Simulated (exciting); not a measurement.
## O K-edge absorption of TiZnO3, all-electron BSE

Wanted: the near-edge spectrum and the bound core excitons at the O K edge of TiZnO3.

Main program and level: exciting sodium; X-ray absorption, core-level Bethe-Salpeter equation, exchange and statically screened direct term, Tamm-Dancoff, all-electron LAPW+lo LDA.

This is a report of a sequence of runs, with most program output left out.

## Step 1: Starting point

The structure is trigonal, space group R-3 (No. 148). The conventional cell has a = 5.129 Å, b = 5.129 Å, c = 14.084 Å, α = 90.00°, β = 90.00°, γ = 120.00°. Nearest to Zn lie 6 O at 2.05 to 2.26 Å. Ti has 6 O at 1.89 to 2.11 Å nearest. O has 2 Ti at 1.89 to 2.11 Å and 2 Zn at 2.05 to 2.26 Å nearest. Farther neighbours and most contacts between anions are not listed.

Structure file:

```
Zn Ti O
1.0
     2.56460    1.48067    4.69462
    -2.56460    1.48067    4.69462
     0.00000   -2.96135    4.69462
Zn Ti O
2 2 6
Direct
  0.36068 0.36068 0.36068
  0.63932 0.63932 0.63932
  0.14560 0.14560 0.14560
  0.85440 0.85440 0.85440
  0.77646 0.43677 0.05050
  0.43677 0.05050 0.77646
  0.05050 0.77646 0.43677
  0.56323 0.94950 0.22354
  0.22354 0.56323 0.94950
  0.94950 0.22354 0.56323
```

Differences between curves are given as r.m.s. difference over r.m.s. height.

## Step 2: The self-consistent potential

The species files are the program's own, with muffin-tin radii set in the input.

The input, input.xml:

```
<input>
  <title>TiZnO3</title>
  <structure speciespath="." autormt="false" epslat="1.0e-5">
    <crystal>
      <basevect>4.8463918632 2.7980656469 8.8715529282</basevect>
      <basevect>-4.8463918632 2.7980656469 8.8715529282</basevect>
      <basevect>0.0000000000 -5.5961312937 8.8715529282</basevect>
    </crystal>
    <species speciesfile="Zn.xml" rmt="2.106">
      <atom coord="0.3606760000 0.3606760000 0.3606760000"/>
      <atom coord="0.6393240000 0.6393240000 0.6393240000"/>
    </species>
    <species speciesfile="Ti.xml" rmt="2.004">
      <atom coord="0.1456020000 0.1456020000 0.1456020000"/>
      <atom coord="0.8543980000 0.8543980000 0.8543980000"/>
    </species>
    <species speciesfile="O.xml" rmt="1.453">
      <atom coord="0.7764600000 0.4367720000 0.0505000000"/>
      <atom coord="0.4367720000 0.0505000000 0.7764600000"/>
      <atom coord="0.0505000000 0.7764600000 0.4367720000"/>
      <atom coord="0.5632280000 0.9495000000 0.2235400000"/>
      <atom coord="0.2235400000 0.5632280000 0.9495000000"/>
      <atom coord="0.9495000000 0.2235400000 0.5632280000"/>
    </species>
  </structure>
  <groundstate do="fromscratch" xctype="LDA_PW" ngridk="3 3 3" rgkmax="6.5" gmaxvr="14" nempty="8" swidth="0.001" maxscl="100" epsengy="1e-5"/>
</input>
```

Launch:

```console
$ OMP_NUM_THREADS=1 mpirun -n 2 exciting
```

The job ended after 8.1 min (2 MPI ranks of Intel Xeon at 2.50GHz (Skylake/Cascade Lake), shared host).

The mesh shows a gap of 3.16 eV. Core levels (Dirac, from the valence top):

| atom | level | energy (eV) |
| --- | --- | --- |
| Zn | 2s1/2 | -1149.2 |
| Zn | 2p1/2 | -1012.6 |
| Zn | 2p3/2 | -988.8 |
| Zn | 3s1/2 | -122.2 |
| Ti | 1s1/2 | -4848.4 |
| Ti | 2s1/2 | -529.1 |
| Ti | 2p1/2 | -441.4 |
| Ti | 2p3/2 | -435.6 |
| O | 1s1/2 | -500.2 |

## Step 3: A richer basis for the empty states

Each species file gets more local orbitals, built from u and its energy derivative at 0.15 Ha and u at 0.9 Ha.

input.xml is that of step 2.

The input, SPECIES.xml, added lines:

```
<lo l="L">  <!-- L = 0, 1, 2 -->
  <wf matchingOrder="0" trialEnergy="0.1500" searchE="false"/>
  <wf matchingOrder="1" trialEnergy="0.1500" searchE="false"/>
  <wf matchingOrder="0" trialEnergy="0.9000" searchE="false"/>
</lo>
```

Launch:

```console
$ OMP_NUM_THREADS=1 mpirun -n 2 exciting
```

Elapsed: 6.3 min, on 2 MPI ranks.

Against the first ground state the total energy moves by -11 meV an atom and the gap by 0.00 eV.

## Step 4: Screening, kernels and BSE for O atom 5

The absorber has 1 Ti at 1.89 Å, 1 Zn at 2.05 Å, 1 Ti at 2.11 Å and 1 Zn at 2.26 Å (4-fold, site symmetry 1).

input.xml: that of step 3 with these lines changed.

```diff
@@ -25,3 +25,20 @@
   </structure>
-  <groundstate do="fromscratch" xctype="LDA_PW" ngridk="3 3 3" rgkmax="6.5" gmaxvr="14" nempty="8" swidth="0.001" maxscl="100" epsengy="1e-5"/>
+  <groundstate do="skip" xctype="LDA_PW" ngridk="3 3 3" rgkmax="6.5" gmaxvr="14" nempty="8" swidth="0.001" maxscl="100" epsengy="1e-5"/>
+  <xs xstype="BSE" ngridk="3 3 3" ngridq="3 3 3" vkloff="0.097 0.273 0.493" rgkmax="6.5" nempty="51" gqmax="3" lmaxapwwf="5" lmaxemat="2" broad="0.01654" tevout="true">
+    <energywindow intv="18.054 19.671" points="439"/>
+    <screening screentype="full" nempty="78"/>
+    <BSE xas="true" xasspecies="3" xasatom="1" xasedge="K" bsetype="singlet" nstlxas="1 47"/>
+    <qpointset>
+      <qpoint>0 0 0</qpoint>
+    </qpointset>
+    <plan>
+      <doonly task="xsgeneigvec"/>
+      <doonly task="writepmatxs"/>
+      <doonly task="scrgeneigvec"/>
+      <doonly task="scrwritepmat"/>
+      <doonly task="screen"/>
+      <doonly task="scrcoulint"/>
+      <doonly task="exccoulint"/>
+    </plan>
+  </xs>
 </input>
```

The input, input.xml for the last start (plan only):

```
  <plan>
    <doonly task="bse"/>
  </plan>
```

Launch:

```console
$ OMP_NUM_THREADS=1 mpirun -n 2 exciting
$ OMP_NUM_THREADS=2 exciting
```

The job ended after 1.6 h (2 MPI ranks).

Wall time by task: xsgeneigvec 98 s, writepmatxs 38 s, scrgeneigvec 1.7 min, scrwritepmat 34 s, screen 26 min, scrcoulint 40 min, exccoulint 27 min, bse 35 s.

The O K spectrum of O atom 5 (energy from the Kohn–Sham onset, core level to the lowest empty state found on the meshes used, 503.20 eV; the shifted mesh sets it, since it comes nearer the band minimum than the ground-state mesh; Im ε scaled to the maximum of the singlet run; cut below the end of the band set):

| E (eV) | isotropic | ε ⊥ c | ε ∥ c |
| --- | --- | --- | --- |
| -5.5 | 0.02 | 0.02 | 0.03 |
| -5.0 | 0.03 | 0.03 | 0.03 |
| -4.5 | 0.04 | 0.03 | 0.04 |
| -4.0 | 0.05 | 0.04 | 0.05 |
| -3.5 | 0.06 | 0.05 | 0.07 |
| -3.0 | 0.09 | 0.08 | 0.11 |
| -2.5 | 0.14 | 0.12 | 0.19 |
| -2.0 | 0.28 | 0.22 | 0.41 |
| -1.5 | 0.72 | 0.53 | 1.10 |
| -1.0 | 0.88 | 0.80 | 1.04 |
| -0.5 | 0.73 | 0.78 | 0.64 |
| 0.0 | 0.60 | 0.64 | 0.54 |
| 0.5 | 0.55 | 0.62 | 0.43 |
| 1.0 | 0.77 | 0.88 | 0.55 |
| 1.5 | 0.99 | 0.97 | 1.04 |
| 2.0 | 0.85 | 0.85 | 0.86 |
| 2.5 | 0.66 | 0.69 | 0.60 |
| 3.0 | 0.63 | 0.70 | 0.50 |
| 3.5 | 0.60 | 0.62 | 0.55 |
| 4.0 | 0.43 | 0.41 | 0.46 |
| 4.5 | 0.30 | 0.28 | 0.33 |
| 5.0 | 0.33 | 0.30 | 0.39 |
| 5.5 | 0.52 | 0.47 | 0.62 |
| 6.0 | 0.57 | 0.58 | 0.56 |
| 6.5 | 0.53 | 0.56 | 0.46 |
| 7.0 | 0.53 | 0.58 | 0.42 |
| 7.5 | 0.54 | 0.61 | 0.41 |
| 8.0 | 0.47 | 0.51 | 0.37 |
| 8.5 | 0.48 | 0.53 | 0.38 |
| 9.0 | 0.51 | 0.52 | 0.49 |
| 9.5 | 0.45 | 0.39 | 0.56 |
| 10.0 | 0.46 | 0.33 | 0.70 |
| 10.5 | 0.53 | 0.40 | 0.80 |
| 11.0 | 0.51 | 0.43 | 0.66 |
| 11.5 | 0.46 | 0.45 | 0.47 |
| 12.0 | 0.45 | 0.47 | 0.40 |
| 12.5 | 0.38 | 0.41 | 0.32 |
| 13.0 | 0.28 | 0.31 | 0.23 |
| 13.5 | 0.25 | 0.28 | 0.19 |
| 14.0 | 0.22 | 0.25 | 0.16 |
| 14.5 | 0.20 | 0.22 | 0.14 |
| 15.0 | 0.18 | 0.20 | 0.14 |
| 15.5 | 0.19 | 0.21 | 0.15 |
| 16.0 | 0.18 | 0.20 | 0.15 |
| 16.5 | 0.17 | 0.19 | 0.14 |
| 17.0 | 0.22 | 0.25 | 0.15 |
| 17.5 | 0.24 | 0.27 | 0.17 |
| 18.0 | 0.20 | 0.22 | 0.16 |
| 18.5 | 0.16 | 0.16 | 0.15 |
| 19.0 | 0.14 | 0.14 | 0.14 |
| 19.5 | 0.15 | 0.14 | 0.17 |
| 20.0 | 0.17 | 0.16 | 0.18 |
| 20.5 | 0.18 | 0.18 | 0.20 |
| 21.0 | 0.19 | 0.17 | 0.23 |
| 21.5 | 0.18 | 0.15 | 0.24 |

Maxima (height): -1.2 eV (0.96), 1.6 eV (1.00), 3.2 eV (0.65), 5.9 eV (0.58), 7.4 eV (0.54), 8.8 eV (0.52) and 10.6 eV (0.54); 3 lower ones aren't listed.

The Hamiltonian has 2538 rows. The lowest groups of eigenvalues and the brightest ones, on the scale above. Core spinors bring spin-forbidden partners, so dark means forbidden by spin or by symmetry, and the shifted mesh splits states that symmetry would keep together:

```
energy (eV)  states within 10 meV  relative strength
     -1.319                     1               dark
     -1.292                     1               1.00
     -1.198                     1               dark
     -1.177                     1               0.73
     -0.918                     2              0.017
     -0.663                     1               dark
     -0.653                     1               0.35
      1.087                     1               0.69
      1.408                     2               0.24
      1.521                     1               0.52
      1.683                     2               0.32
```

## Step 5: Independent particles

input.xml: that of step 4 with these lines changed.

```diff
@@ -29,3 +29,3 @@
     <screening screentype="full" nempty="78"/>
-    <BSE xas="true" xasspecies="3" xasatom="1" xasedge="K" bsetype="singlet" nstlxas="1 47"/>
+    <BSE xas="true" xasspecies="3" xasatom="1" xasedge="K" bsetype="IP" nstlxas="1 47"/>
     <qpointset>
@@ -34,9 +34,3 @@
     <plan>
-      <doonly task="xsgeneigvec"/>
-      <doonly task="writepmatxs"/>
-      <doonly task="scrgeneigvec"/>
-      <doonly task="scrwritepmat"/>
-      <doonly task="screen"/>
-      <doonly task="scrcoulint"/>
-      <doonly task="exccoulint"/>
+      <doonly task="bse"/>
     </plan>
```

Launch:

```console
$ OMP_NUM_THREADS=2 exciting
```

Run time: 4.5 s. Hardware: 2 threads.

Maxima (height): 0.8 eV (0.64), 3.2 eV (0.83), 4.4 eV (0.74), 9.6 eV (0.61) and 12.6 eV (0.66); 3 lower ones aren't listed. Against the singlet run the r.m.s. difference is 55 %. Moving the earlier curve by +1.8 eV leaves 26 %. The highest maximum lies at 3.2 eV (0.83), against 1.6 eV (1.00).

## Step 6: Exchange alone

input.xml: that of step 5 with these lines changed.

```diff
@@ -29,3 +29,3 @@
     <screening screentype="full" nempty="78"/>
-    <BSE xas="true" xasspecies="3" xasatom="1" xasedge="K" bsetype="IP" nstlxas="1 47"/>
+    <BSE xas="true" xasspecies="3" xasatom="1" xasedge="K" bsetype="RPA" nstlxas="1 47"/>
     <qpointset>
```

Launch:

```console
$ OMP_NUM_THREADS=2 exciting
```

It took 36 s on 2 threads.

Maxima (height): 0.9 eV (0.61), 3.2 eV (0.81), 4.5 eV (0.73), 9.6 eV (0.61) and 12.6 eV (0.67); 3 lower ones aren't listed. The spectrum differs from the independent-particle run by 3 % r.m.s.

## Step 7: Broadening

Changed against the first singlet run: half width (eV) from 0.45 to 1.35.

input.xml: that of step 6 with these lines changed.

```diff
@@ -26,6 +26,6 @@
   <groundstate do="skip" xctype="LDA_PW" ngridk="3 3 3" rgkmax="6.5" gmaxvr="14" nempty="8" swidth="0.001" maxscl="100" epsengy="1e-5"/>
-  <xs xstype="BSE" ngridk="3 3 3" ngridq="3 3 3" vkloff="0.097 0.273 0.493" rgkmax="6.5" nempty="51" gqmax="3" lmaxapwwf="5" lmaxemat="2" broad="0.01654" tevout="true">
+  <xs xstype="BSE" ngridk="3 3 3" ngridq="3 3 3" vkloff="0.097 0.273 0.493" rgkmax="6.5" nempty="51" gqmax="3" lmaxapwwf="5" lmaxemat="2" broad="0.04961" tevout="true">
     <energywindow intv="18.054 19.671" points="439"/>
     <screening screentype="full" nempty="78"/>
-    <BSE xas="true" xasspecies="3" xasatom="1" xasedge="K" bsetype="RPA" nstlxas="1 47"/>
+    <BSE xas="true" xasspecies="3" xasatom="1" xasedge="K" bsetype="singlet" nstlxas="1 47"/>
     <qpointset>
```

Launch:

```console
$ OMP_NUM_THREADS=2 exciting
```

It took 36 s on 2 threads.

Against the singlet run the r.m.s. difference is 22 %. The highest maximum lies at 1.6 eV (0.67), against 1.6 eV (1.00). Only the width of each line changes; the area stays. A table step wider than the lines misses their tops.

```csv
E (eV),first run,this run
-11.0,0.01,0.02
-10.0,0.01,0.02
-9.0,0.01,0.03
-8.0,0.01,0.04
-7.0,0.02,0.05
-6.0,0.02,0.06
-5.0,0.03,0.08
-4.0,0.05,0.12
-3.0,0.09,0.20
-2.0,0.28,0.37
-1.0,0.88,0.55
0.0,0.60,0.59
1.0,0.77,0.64
2.0,0.85,0.65
3.0,0.63,0.57
4.0,0.43,0.48
5.0,0.33,0.44
6.0,0.57,0.48
7.0,0.53,0.48
8.0,0.47,0.47
9.0,0.51,0.45
10.0,0.46,0.44
11.0,0.51,0.43
12.0,0.45,0.38
13.0,0.28,0.31
14.0,0.22,0.25
15.0,0.18,0.22
16.0,0.18,0.20
17.0,0.22,0.20
18.0,0.20,0.19
19.0,0.14,0.17
20.0,0.17,0.17
21.0,0.19,0.17
```

## Step 8: Local-field cutoff

Changed against the first singlet run: cutoff of the screened term (bohr⁻¹) from 3 to 4.

input.xml: that of step 7 with these lines changed.

```diff
@@ -26,3 +26,3 @@
   <groundstate do="skip" xctype="LDA_PW" ngridk="3 3 3" rgkmax="6.5" gmaxvr="14" nempty="8" swidth="0.001" maxscl="100" epsengy="1e-5"/>
-  <xs xstype="BSE" ngridk="3 3 3" ngridq="3 3 3" vkloff="0.097 0.273 0.493" rgkmax="6.5" nempty="51" gqmax="3" lmaxapwwf="5" lmaxemat="2" broad="0.04961" tevout="true">
+  <xs xstype="BSE" ngridk="3 3 3" ngridq="3 3 3" vkloff="0.097 0.273 0.493" rgkmax="6.5" nempty="51" gqmax="4" lmaxapwwf="5" lmaxemat="2" broad="0.01654" tevout="true">
     <energywindow intv="18.054 19.671" points="439"/>
@@ -34,3 +34,5 @@
     <plan>
-      <doonly task="bse"/>
+      <doonly task="xsgeneigvec"/>
+      <doonly task="screen"/>
+      <doonly task="scrcoulint"/>
     </plan>
```

Launch:

```console
$ OMP_NUM_THREADS=1 mpirun -n 2 exciting
```

Wall time 46 min (2 MPI ranks).

The run was cut off at its time limit.

## Step 9: The levels of theory side by side

| level | curve passes 0.15 (eV) | highest maximum (eV) | its height |
| --- | --- | --- | --- |
| IP | -0.4 | 3.2 | 0.83 |
| RPA | -0.4 | 3.2 | 0.81 |
| singlet | -2.4 | 1.6 | 1.00 |

```
E (eV)    IP   RPA  singlet
  -5.0  0.01  0.01     0.03
  -4.0  0.02  0.02     0.05
  -3.0  0.02  0.02     0.09
  -2.0  0.04  0.04     0.28
  -1.0  0.08  0.08     0.88
   0.0  0.32  0.30     0.60
   1.0  0.61  0.60     0.77
   2.0  0.35  0.34     0.85
   3.0  0.79  0.75     0.63
   4.0  0.65  0.64     0.43
   5.0  0.47  0.48     0.33
   6.0  0.36  0.35     0.57
   7.0  0.49  0.49     0.53
   8.0  0.55  0.54     0.47
   9.0  0.50  0.50     0.51
  10.0  0.54  0.55     0.46
  11.0  0.45  0.45     0.51
  12.0  0.65  0.65     0.45
  13.0  0.65  0.66     0.28
  14.0  0.44  0.46     0.22
  15.0  0.32  0.33     0.18
  16.0  0.27  0.28     0.18
  17.0  0.23  0.24     0.22
  18.0  0.32  0.32     0.20
  19.0  0.25  0.26     0.14
  20.0  0.20  0.20     0.17
  21.0  0.24  0.24     0.19
```

## Step 10: Results

* absorber and edge: O K, atom 5
* surroundings: 1 Ti at 1.89 Å, 1 Zn at 2.05 Å, 1 Ti at 2.11 Å and 1 Zn at 2.26 Å (4-fold, site symmetry 1)
* first bright state: -1.29 eV from the Kohn–Sham onset, on this mesh
* highest maximum: 1.6 eV
* cost of the BSE run: 1.6 h on 2 MPI ranks of Intel Xeon at 2.50GHz (Skylake/Cascade Lake), shared host; the last task ran on as many threads

What this shows: Is a core exciton bound? Yes on this mesh: the first bright state (over 5 % of the brightest) lies at -1.29 eV from the Kohn–Sham onset. Changing the half width (eV) from 0.45 to 1.35 alters the spectrum by 22 % r.m.s. Exchange alone changes the independent-particle spectrum by 3 % r.m.s. Binding energies aren't converged on 27 k points, and fine structure above the first lines is partly noise of the mesh. Exchange and the short-range direct term aren't converged in the kernel cutoff. The zero comes from the shifted mesh, which comes near the band minimum without meeting it. The Kohn–Sham onset, 503 eV, is no photon energy: the scale needs a rigid shift. Bands and screening come from semilocal DFT, whose small gap overscreens. Vibrations and energy-dependent lifetimes are left out. The structure is a Materials Project entry, computed there, and may be a hypothetical form.

[Logs are printed without paths, hosts, clocks, repeated set-up lines and the standing remarks that a program may print on its own settings, such as how far it seeks lower states.]

[Hosts, paths, dates, database ids (printed as entryN), source tags and the programs' standing remarks are cut or masked in the printed files.]
